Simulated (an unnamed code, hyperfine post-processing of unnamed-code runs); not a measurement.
# Reading the 7Li spectrum of LiMnF4

Calculated values: DFT, r2SCAN, plane-wave PAW, default files (PAW set soft_2), collinear spin, scalar-relativistic (unnamed code), contact and point-dipole shifts scaled to 340 K with Θ = 0 K (a pure Curie law); spin-only moments, above the ordering temperature.

```
Mn F Li
1.0
     2.95794   -4.08346    0.00000
     2.95794    4.08346    0.00000
     0.00000    0.00000    6.43150
Mn F Li
2 8 2
Direct
  0.00000 0.00000 0.50000
  0.00000 0.00000 0.00000
  0.76559 0.80092 0.75000
  0.80092 0.76559 0.25000
  0.78143 0.21857 0.47495
  0.21857 0.78143 0.97495
  0.78143 0.21857 0.02505
  0.21857 0.78143 0.52505
  0.23441 0.19908 0.25000
  0.19908 0.23441 0.75000
  0.36197 0.63803 0.75000
  0.63803 0.36197 0.25000
```

7Li MAS at 11.7 T (193.6 MHz), 20 kHz, 340 K; contact and dipolar shift alone, no orbital or quadrupolar part; lines under 1.5 % of the strongest are left out. Lines of the NMR spectrum (strongest = 100):

```
position (ppm)  intensity
        -455.3        4.3
        -352.0         14
        -248.7         31
        -145.4         51
         -42.1         49
          61.2         35
         164.5         71
         267.8         94
         371.1        100
         474.4         44
         577.7         15
         681.0        3.7
```

Q: Find the isotropic shifts among the lines and assign them to the Li sites.

Sidebands are spaced by 103 ppm (the spinning rate over the resonance of 193.6 MHz). An isotropic line need not be the tallest: it is the area-weighted centre of its own family of sidebands, and the one that stays put when the rate is changed. Isotropic shifts: 164 ppm for atom 11 and the 1 atom equivalent to it (6 Mn through links of 125° (4) and 134° (2)), reduced anisotropy -539 ppm.

The run (unnamed code, SCF and fields at the nuclei, r2SCAN, spin-polarised, LiMnF4, 12 atoms, k-mesh 4×4×3, cutoff 500 eV) took 40 s on 4 threads of Arm Neoverse N1, shared host.

[Logs are printed without paths, hosts, clocks, repeated set-up lines and the standing remarks that a program may print on its own settings, such as how far it seeks lower states.]

[Hosts, paths, dates, database ids (printed as entryN), source tags and the programs' standing remarks are cut or masked in the printed files.]
